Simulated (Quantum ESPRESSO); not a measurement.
## ZnS (Wurtzite-2H): functionals and potentials for phonons

How much do the vibrations of ZnS (Wurtzite-2H) move from one level of theory to another?

Method: DFT LDA, scalar-relativistic, plane waves, PseudoDojo norm-conserving pseudopotentials, in Quantum ESPRESSO 7.5.

This is a report of a sequence of runs, with most program output left out.

The database entry behind the starting cell has ideal inner coordinates that were not refined, so it need not match the best structure at ambient conditions.

### 1. Set-up

It takes space group P6_3mc (No. 186, hexagonal). The conventional cell has a = 3.818 Å, b = 3.818 Å, c = 6.260 Å, α = 90.00°, β = 90.00°, γ = 120.00°. Nearest to Zn lie 4 S at 2.34 to 2.35 Å. S has 4 Zn at 2.34 to 2.35 Å nearest. Farther neighbours and most contacts between anions are not listed.

### 2. A probe with smearing

A cheap run with smearing and empty bands tells whether the crystal has a gap, which decides between fixed occupations and smearing later on.

probe.in

```
&CONTROL
  calculation = 'scf'
  prefix      = 'x'
  outdir      = './tmp'
  pseudo_dir  = './pseudo'
  tprnfor     = .true.
  tstress     = .true.
  verbosity   = 'high'
/
&SYSTEM
  ibrav       = 4
  celldm(1)   = 7.21497434
  celldm(3)   = 1.63960189
  nat         = 4
  ntyp        = 2
  ecutwfc     = 84.0
  occupations = 'smearing'
  smearing    = 'gaussian'
  degauss     = 0.01
/
&ELECTRONS
  conv_thr         = 1.0d-07
  mixing_beta      = 0.7
  electron_maxstep = 100
/
ATOMIC_SPECIES
 Zn     65.3800  Zn.upf
 S      32.0600  S.upf
ATOMIC_POSITIONS crystal
 Zn     0.333333330   0.666666670   0.000000000
 Zn     0.666666670   0.333333330   0.500000000
 S      0.333333330   0.666666670   0.375000000
 S      0.666666670   0.333333330   0.875000000
K_POINTS automatic
 6 6 4 0 0 0
```

Command:

```sh
$ OMP_NUM_THREADS=1 mpirun -n 4 pw.x -nk 4 -in probe.in > probe.out
```

It took 22 s on 4 MPI ranks of Arm Neoverse V1, shared host; 89 s of CPU time.

Read from the output:

| Property | Result |
| --- | --- |
| volume per atom | 19.76 Å³ |
| pressure | -4.495 GPa |
| gap on the k-mesh | 1.920 eV |

A gap of 1.9 eV opens on this mesh, so the crystal is taken as an insulator; the start stands at -4.5 GPa.

### 3. Relaxing the cell and atoms

The relaxation runs at a cutoff a fifth above that of the response, since stress converges more slowly with the basis than frequencies do. Forces and stress are brought to rest with tight thresholds.

relax.in

```
&CONTROL
  calculation   = 'vc-relax'
  prefix        = 'x'
  outdir        = './tmp'
  pseudo_dir    = './pseudo'
  tprnfor       = .true.
  tstress       = .true.
  forc_conv_thr = 2.0d-05
  etot_conv_thr = 1.0d-07
  nstep         = 40
/
&SYSTEM
  ibrav       = 4
  celldm(1)   = 7.21497434
  celldm(3)   = 1.63960189
  nat         = 4
  ntyp        = 2
  ecutwfc     = 101
  occupations = 'fixed'
  nbnd        = 28
/
&ELECTRONS
  conv_thr         = 1.0d-11
  mixing_beta      = 0.7
  electron_maxstep = 100
/
&IONS
/
&CELL
  press_conv_thr = 0.2
/
ATOMIC_SPECIES
 Zn     65.3800  Zn.upf
 S      32.0600  S.upf
ATOMIC_POSITIONS crystal
 Zn     0.333333330   0.666666670   0.000000000
 Zn     0.666666670   0.333333330   0.500000000
 S      0.333333330   0.666666670   0.375000000
 S      0.666666670   0.333333330   0.875000000
K_POINTS automatic
 6 6 4 0 0 0
```

Command:

```sh
$ OMP_NUM_THREADS=1 mpirun -n 4 pw.x -nk 4 -in relax.in > relax.out
```

Wall time 3.9 min (4 MPI ranks).

Relaxation path:

```
step  energy less that of the first step (eV)  largest force (eV/Å)  pressure (GPa)  volume (Å³)
   1                                   0.0000                0.0146           -4.47        79.03
   2                                  -0.0414                0.0165           -2.92        77.24
   3                                  -0.0681                0.0155           -0.22        74.60
   4                                  -0.0683                0.0128            0.02        74.38
   5                                  -0.0683                0.0108            0.02        74.38
   6                                  -0.0683                0.0083            0.01        74.38
   7                                  -0.0683                0.0051            0.01        74.39
   8                                  -0.0683                0.0009            0.00        74.39
   9                                  -0.0683                0.0006            0.00        74.39
  10                                  -0.0683                0.0003            0.00        74.39
  11                                  -0.0683                0.0003            0.00        74.39
```

```
conventional cell, symmetrised  before  after  change
                         a (Å)   3.818  3.739  -2.1 %
                         b (Å)   3.818  3.739  -2.1 %
                         c (Å)   6.260  6.143  -1.9 %
              volume (Å³/atom)   19.76  18.60  -5.9 %
```

The relaxed structure:

```
Zn S
1.0
     3.73944    0.00000    0.00000
    -1.86972    3.23845    0.00000
     0.00000    0.00000    6.14289
Zn S
2 2
Direct
  0.33333 0.66667 0.00058
  0.66667 0.33333 0.50058
  0.33333 0.66667 0.37442
  0.66667 0.33333 0.87442
```

The last row of the table of steps is pw.x's closing run on a basis chosen anew for the final cell, so its energy can jump.

Numbers from this step:

```
volume per atom   : 18.60 Å³
pressure          : 0.001333 GPa
gap on the k-mesh : 2.188 eV
```

The volume changes by -5.9 % from the cell with which this run began.

### 4. Ground state

The response is built on this ground state, so it is converged far tighter than an energy would need. With a gap, occupations are fixed, which also allows the response to an electric field.

scf.in

```
&CONTROL
  calculation = 'scf'
  prefix      = 'x'
  outdir      = './tmp'
  pseudo_dir  = './pseudo'
  tprnfor     = .true.
  tstress     = .true.
/
&SYSTEM
  ibrav       = 4
  celldm(1)   = 7.06651802
  celldm(3)   = 1.64272903
  nat         = 4
  ntyp        = 2
  ecutwfc     = 84.0
  occupations = 'fixed'
  nbnd        = 28
/
&ELECTRONS
  conv_thr         = 1.0d-12
  mixing_beta      = 0.7
  electron_maxstep = 100
/
ATOMIC_SPECIES
 Zn     65.3800  Zn.upf
 S      32.0600  S.upf
ATOMIC_POSITIONS crystal
 Zn     0.333333333   0.666666667   0.000578261
 Zn     0.666666667   0.333333333   0.500578261
 S      0.333333333   0.666666667   0.374421739
 S      0.666666667   0.333333333   0.874421739
K_POINTS automatic
 6 6 4 0 0 0
```

Command:

```sh
$ OMP_NUM_THREADS=1 mpirun -n 4 pw.x -nk 4 -in scf.in > scf.out
```

Wall time 24 s (4 MPI ranks).

Read from the output:

| Quantity | Value |
| --- | --- |
| pressure | 3.33e-4 GPa |

The cell stands at 3.3e-4 GPa, close enough for phonons.

### 5. Linear response at Γ

At q = 0 one unit cell holds all displacements; symmetry groups them into irreducible representations that are solved one by one. The response to a field gives ε∞ and the Born charges, which polar modes need.

ph.in

```
phonons
&INPUTPH
  prefix = 'x'
  outdir = './tmp'
  fildyn = 'g.dyn'
  tr2_ph = 1.0d-18
  epsil  = .true.
/
0.000000000000 0.000000000000 0.000000000000
```

Command:

```sh
$ OMP_NUM_THREADS=1 mpirun -n 4 ph.x -nk 4 -in ph.in > ph.out
```

Run time: 25 min. Hardware: 4 MPI ranks; 1.6 h of CPU time.

Read from the output:

| Item | Value |
| --- | --- |
| miss of the charge sum rule | 0.1607 e |
| largest acoustic frequency at the zone centre before the sum rule | 2.21 cm⁻¹ |
| highest optical zone-centre mode (no LO-TO term) | 348.5 cm⁻¹ |
| lowest optical zone-centre mode | 68.13 cm⁻¹ |
| mean high-frequency dielectric constant | 6.419 |
| largest Born charge in size (third of the trace) | 1.936 e |

Born charge (rows field, columns displacement), before the sum rule (e), principal values of the symmetric part by kind of site:

```
atom  atoms with these values    low  middle   high   mean
 Zn1                        2   1.84    1.84   1.95   1.88
  S3                        2  -1.96   -1.92  -1.92  -1.94
```

In full for S3:

```
-1.92  0.00  0.00
 0.00 -1.92  0.00
 0.00  0.00 -1.96
```

High-frequency dielectric tensor:

```
6.46 0.00 0.00
0.00 6.46 0.00
0.00 0.00 6.35
```

The acoustic modes at Γ come out as far as 2.2 cm⁻¹ from zero, where they should vanish, a small numerical error; the Born charges miss their sum rule by 0.16 e, too much: mesh or cutoff is short for the field response.

### 6. Zone-centre analysis

A rigid shift of the crystal must cost nothing, but grids and finite bases break this; the acoustic sum rule is imposed before the matrix is diagonalised again. With Born charges the intensities follow, and the static dielectric tensor.

dynmat.in

```
&INPUT
  fildyn = 'g.dyn'
  asr    = 'crystal'
  fileig = 'dynmat.eig'
  lperm  = .true.
/
```

Command:

```sh
$ dynmat.x -in dynmat.in > dynmat.out
```

The job ended after 0.51 s (1 thread).

Numbers from this step:

| Item | Value |
| --- | --- |
| mean static dielectric constant | 9.042 |

Unit eigenvectors of the mass-weighted matrix after the sum rule; no LO-TO term. The modes at Γ (shares of kinetic energy by element, %):

```
mode  frequency (cm⁻¹)  symmetry  Zn %  S %
   1               0.0  acoustic    67   33
   2               0.0  acoustic    67   33
   3               0.0  acoustic    67   33
   4              68.1        E2    74   26
   5              68.1        E2    74   26
   6             198.7        B1    96    4
   7             289.8        A1    33   67
   8             293.7        E1    33   67
   9             293.7        E1    33   67
  10             298.8        E2    26   74
  11             298.8        E2    26   74
  12             348.5        B1     4   96
```

Displacements in mode 4 (68.1 cm⁻¹), the largest set to 1:
```
Zn1 -0.03  1.00  0.00
Zn2  0.03 -1.00  0.00
S3   0.02 -0.84  0.00
S4  -0.02  0.84  0.00
```

Displacements in mode 12 (348.5 cm⁻¹), the largest set to 1:
```
Zn1  0.00  0.00 -0.14
Zn2  0.00  0.00  0.14
S3   0.00  0.00  1.00
S4   0.00  0.00 -1.00
```

Degenerate modes summed, no LO-TO term. Infrared lines, with heights relative to the strongest:

```
position (cm⁻¹)  lines merged  label  IR intensity, relative
             68             2     E2                     0.0
            199             1     B1                     0.0
            290             1     A1                      54
            294             2     E1                     100
            299             2     E2                     0.0
            348             1     B1                     0.0
```

Static dielectric tensor (ions relaxed, fixed cell):

```
8.99 0.00 0.00
0.00 8.99 0.00
0.00 0.00 9.15
```

The rule moves no optical mode by more than 0.1 cm⁻¹.

### 7. The LO-TO splitting (1 0 0)

A longitudinal polar mode sets up a macroscopic field that stiffens it; the term hangs on the direction from which q goes to zero.

dynmat.in

```
&INPUT
  fildyn = 'g.dyn'
  asr    = 'crystal'
  fileig = 'dynmat.eig'
  q(1)   = 1.0
  q(2)   = 0.0
  q(3)   = 0.0
/
```

Command:

```sh
$ dynmat.x -in dynmat.in > dynmat.out
```

Elapsed: 0.46 s, on 1 thread.

Read from the output:

```
highest mode moved by the LO-TO term : 346.5 cm⁻¹
```

Zone-centre frequencies as printed; negative means imaginary. Modes:

```
mode  frequency (cm⁻¹)
   1                 0
   2                 0
   3                 0
   4             68.13
   5             68.13
   6             198.7
   7             289.8
   8             293.7
   9             298.8
  10             298.8
  11             346.5
  12             348.5
```

The field moves one mode, from 294 to 346 cm⁻¹; the others stay.

### 8. The LO-TO splitting (0 0 1)

dynmat.in

```
&INPUT
  fildyn = 'g.dyn'
  asr    = 'crystal'
  fileig = 'dynmat.eig'
  q(1)   = 0.0
  q(2)   = 0.0
  q(3)   = 1.0
/
```

Command:

```sh
$ dynmat.x -in dynmat.in > dynmat.out
```

Wall time 0.46 s (1 thread).

Numbers from this step:

```yaml
highest_mode_moved_by_the_lo_to_term: 348.0 cm⁻¹
```

Zone-centre frequencies as printed; negative means imaginary. Modes:

```
mode  frequency (cm⁻¹)
   1                 0
   2                 0
   3                 0
   4             68.13
   5             68.13
   6             198.7
   7             293.7
   8             293.7
   9             298.8
  10             298.8
  11               348
  12             348.5
```

The field moves one mode, from 290 to 348 cm⁻¹; the others stay.

### 9. The LO-TO splitting (1 1 1)

dynmat.in

```
&INPUT
  fildyn = 'g.dyn'
  asr    = 'crystal'
  fileig = 'dynmat.eig'
  q(1)   = 1.0
  q(2)   = 1.0
  q(3)   = 1.0
/
```

Command:

```sh
$ dynmat.x -in dynmat.in > dynmat.out
```

Elapsed: 0.46 s, on 1 thread.

Numbers from this step:

| Property | Result |
| --- | --- |
| highest mode moved by the LO-TO term | 347.0 cm⁻¹ |

Zone-centre frequencies as printed; negative means imaginary. Modes:

```
mode  frequency (cm⁻¹)
   1                 0
   2                 0
   3                 0
   4             68.13
   5             68.13
   6             198.7
   7             291.1
   8             293.7
   9             298.8
  10             298.8
  11               347
  12             348.5
```

The field moves 2 modes; the highest of them now lies at 347 cm⁻¹, where the highest that moved away lay at 294.

### 10. Relaxing the cell and atoms, PBE, PseudoDojo NC

Each level has its own equilibrium cell, and frequencies belong to that cell.

The potential files change with the level, under the same file names as before.

This step: DFT PBE, scalar-relativistic, plane waves, PseudoDojo norm-conserving pseudopotentials (Quantum ESPRESSO 7.5).

Changes to relax.in since step 3:

```diff
@@ -13,4 +13,4 @@
   ibrav       = 4
-  celldm(1)   = 7.21497434
-  celldm(3)   = 1.63960189
+  celldm(1)   = 7.06651802
+  celldm(3)   = 1.64272903
   nat         = 4
@@ -35,6 +35,6 @@
 ATOMIC_POSITIONS crystal
- Zn     0.333333330   0.666666670   0.000000000
- Zn     0.666666670   0.333333330   0.500000000
- S      0.333333330   0.666666670   0.375000000
- S      0.666666670   0.333333330   0.875000000
+ Zn     0.333333333   0.666666667   0.000578261
+ Zn     0.666666667   0.333333333   0.500578261
+ S      0.333333333   0.666666667   0.374421739
+ S      0.666666667   0.333333333   0.874421739
 K_POINTS automatic
```

Command:

```sh
$ OMP_NUM_THREADS=1 mpirun -n 4 pw.x -nk 4 -in relax.in > relax.out
```

The job ended after 4 min (4 MPI ranks; 16 min of CPU time).

The steps of the relaxation:

```
step  energy less that of the first step (eV)  largest force (eV/Å)  pressure (GPa)  volume (Å³)
   1                                   0.0000                0.0075            6.92        74.39
   2                                  -0.0876                0.0026            3.75        77.04
   3                                  -0.1291                0.0100            0.79        80.04
   4                                  -0.1313                0.0100            0.06        80.88
   5                                  -0.1313                0.0087            0.00        80.95
   6                                  -0.1313                0.0065           -0.02        80.98
   7                                  -0.1314                0.0028           -0.03        80.99
   8                                  -0.1314                0.0006           -0.02        80.97
   9                                  -0.1314                0.0007           -0.01        80.96
  10                                  -0.1314                0.0004            0.00        80.95
  11                                  -0.1314                0.0004            0.00        80.95
```

```
conventional cell, symmetrised  before  after  change
                         a (Å)   3.739  3.849  +2.9 %
                         b (Å)   3.739  3.849  +2.9 %
                         c (Å)   6.143  6.310  +2.7 %
              volume (Å³/atom)   18.60  20.24  +8.8 %
```

The relaxed structure:

```
CELL_PARAMETERS angstrom
3.84878 0.00000 0.00000
-1.92439 3.33314 0.00000
0.00000 0.00000 6.31041
ATOMIC_POSITIONS crystal
Zn 0.33333 0.66667 0.00024
Zn 0.66667 0.33333 0.50024
S 0.33333 0.66667 0.37476
S 0.66667 0.33333 0.87476
```

Read from the output:

```yaml
volume_per_atom: 20.24 Å³
pressure: 0.002 GPa
gap_on_the_k_mesh: 2.070 eV
```

The volume changes by +8.8 % from the cell with which this run began.

### 11. Self-consistent run for the response, PBE, PseudoDojo NC

scf.in

```
&CONTROL
  calculation = 'scf'
  prefix      = 'x'
  outdir      = './tmp'
  pseudo_dir  = './pseudo'
  tprnfor     = .true.
  tstress     = .true.
/
&SYSTEM
  ibrav       = 4
  celldm(1)   = 7.27313835
  celldm(3)   = 1.63958835
  nat         = 4
  ntyp        = 2
  ecutwfc     = 84.0
  occupations = 'fixed'
  nbnd        = 28
/
&ELECTRONS
  conv_thr         = 1.0d-12
  mixing_beta      = 0.7
  electron_maxstep = 100
/
ATOMIC_SPECIES
 Zn     65.3800  Zn.upf
 S      32.0600  S.upf
ATOMIC_POSITIONS crystal
 Zn     0.333333333   0.666666667   0.000239388
 Zn     0.666666667   0.333333333   0.500239388
 S      0.333333333   0.666666667   0.374760612
 S      0.666666667   0.333333333   0.874760612
K_POINTS automatic
 6 6 4 0 0 0
```

Command:

```sh
$ OMP_NUM_THREADS=1 mpirun -n 4 pw.x -nk 4 -in scf.in > scf.out
```

It took 28 s on 4 MPI ranks; 1.9 min of CPU time.

This step gave:

```yaml
pressure: 3.33e-4 GPa
```

### 12. Linear response at Γ, PBE, PseudoDojo NC

It starts from a fresh copy of the ground state of step 11.

ph.in is that of step 5.

Command:

```sh
$ OMP_NUM_THREADS=1 mpirun -n 4 ph.x -nk 4 -in ph.in > ph.out
```

It took 26 min on 4 MPI ranks.

Read from the output:

```
miss of the charge sum rule                                       : 0.1196 e
largest acoustic frequency at the zone centre before the sum rule : 6.34 cm⁻¹
highest optical zone-centre mode (no LO-TO term)                  : 320.0 cm⁻¹
lowest optical zone-centre mode                                   : 69.51 cm⁻¹
mean high-frequency dielectric constant                           : 6.138
largest Born charge in size (third of the trace)                  : 2.057 e
```

Born charge (rows field, columns displacement), before the sum rule (e), principal values of the symmetric part by kind of site:

```
atom  atoms with these values    low  middle   high   mean
 Zn1                        2   1.98    1.98   2.08   2.01
  S3                        2  -2.09   -2.04  -2.04  -2.06
```

In full for S3:

```
-2.04  0.00  0.00
 0.00 -2.04  0.00
 0.00  0.00 -2.09
```

The acoustic modes at Γ come out as far as 6.3 cm⁻¹ from zero, where they should vanish, a small numerical error; the Born charges miss their sum rule by 0.12 e, too much: mesh or cutoff is short for the field response.

### 13. Modes with the sum rule, PBE, PseudoDojo NC

dynmat.in

```
&INPUT
  fildyn = 'g.dyn'
  asr    = 'crystal'
  fileig = 'dynmat.eig'
  lperm  = .true.
/
```

Command:

```sh
$ dynmat.x -in dynmat.in > dynmat.out
```

Elapsed: 0.47 s, on 1 thread.

Numbers from this step:

* mean static dielectric constant: 9.603

Unit eigenvectors of the mass-weighted matrix after the sum rule; no LO-TO term. Modes at Γ, with each element's share of the kinetic energy:

```
mode  frequency (cm⁻¹)  symmetry  Zn %  S %
   1               0.0  acoustic    67   33
   2               0.0  acoustic    67   33
   3               0.0  acoustic    67   33
   4              69.5        E2    76   24
   5              69.5        E2    76   24
   6             187.3        B1    97    3
   7             256.5        A1    33   67
   8             262.0        E1    33   67
   9             262.0        E1    33   67
  10             266.8        E2    24   76
  11             266.8        E2    24   76
  12             320.0        B1     3   97
```

With PBE and PseudoDojo NC the highest optical mode lies at 320 cm⁻¹, -8.2 % from the first level, in a cell 8.8 % larger.

### 14. A frozen mode, PBE, PseudoDojo NC

The atoms are moved along one mode, by 0.015 Å at most in any Cartesian component, and the restoring forces give its frequency without the response code: a check of the response kernel of this functional.

frozen.in

```
&CONTROL
  calculation = 'scf'
  prefix      = 'x'
  outdir      = './tmp'
  pseudo_dir  = './pseudo'
  tprnfor     = .true.
/
&SYSTEM
  ibrav       = 4
  celldm(1)   = 7.27313835
  celldm(3)   = 1.63958835
  nat         = 4
  ntyp        = 2
  ecutwfc     = 84.0
  occupations = 'fixed'
  nbnd        = 28
/
&ELECTRONS
  conv_thr         = 1.0d-11
  mixing_beta      = 0.7
  electron_maxstep = 100
/
ATOMIC_SPECIES
 Zn     65.3800  Zn.upf
 S      32.0600  S.upf
ATOMIC_POSITIONS crystal
 Zn     0.333333333   0.666666667  -0.000027862
 Zn     0.666666667   0.333333333   0.500506639
 S      0.333333333   0.666666667   0.377137635
 S      0.666666667   0.333333333   0.872383588
K_POINTS automatic
 6 6 4 0 0 0
```

Command:

```sh
$ OMP_NUM_THREADS=1 mpirun -n 4 pw.x -nk 4 -in frozen.in > frozen.out
```

The job ended after 31 s (4 MPI ranks).

Numbers from this step:

* gap on the k-mesh: 2.069 eV
* frequency from the forces: 320.1 cm⁻¹
* frequency from linear response: 320 cm⁻¹

The forces give 320.1 cm⁻¹ against 320.0 cm⁻¹ from linear response after the sum rule.

### 15. Check by a frozen phonon, PBE, PseudoDojo NC

Changes to frozen.in since step 14:

```diff
@@ -26,6 +26,6 @@
 ATOMIC_POSITIONS crystal
- Zn     0.333333333   0.666666667  -0.000027862
- Zn     0.666666667   0.333333333   0.500506639
- S      0.333333333   0.666666667   0.377137635
- S      0.666666667   0.333333333   0.872383588
+ Zn     0.334196354   0.671166927   0.000239388
+ Zn     0.665803646   0.328833073   0.500239388
+ S      0.332637643   0.663040237   0.374760612
+ S      0.667362357   0.336959763   0.874760612
 K_POINTS automatic
```

The job ended after 65 s (4 MPI ranks).

Numbers from this step:

```
gap on the k-mesh              : 2.064 eV
frequency from the forces      : 69.6 cm⁻¹
frequency from linear response : 69.5 cm⁻¹
```

The forces give 69.6 cm⁻¹ against 69.5 cm⁻¹ from linear response after the sum rule.

[end of part 1 of 2]

[Host names and launcher messages were left out of these logs when they were recorded.]

[Logs are printed without paths, hosts, clocks, repeated set-up lines and the standing remarks that a program may print on its own settings, such as how far it seeks lower states.]

[Hosts, paths, dates, database ids (printed as entryN), source tags and the programs' standing remarks are cut or masked in the printed files.]
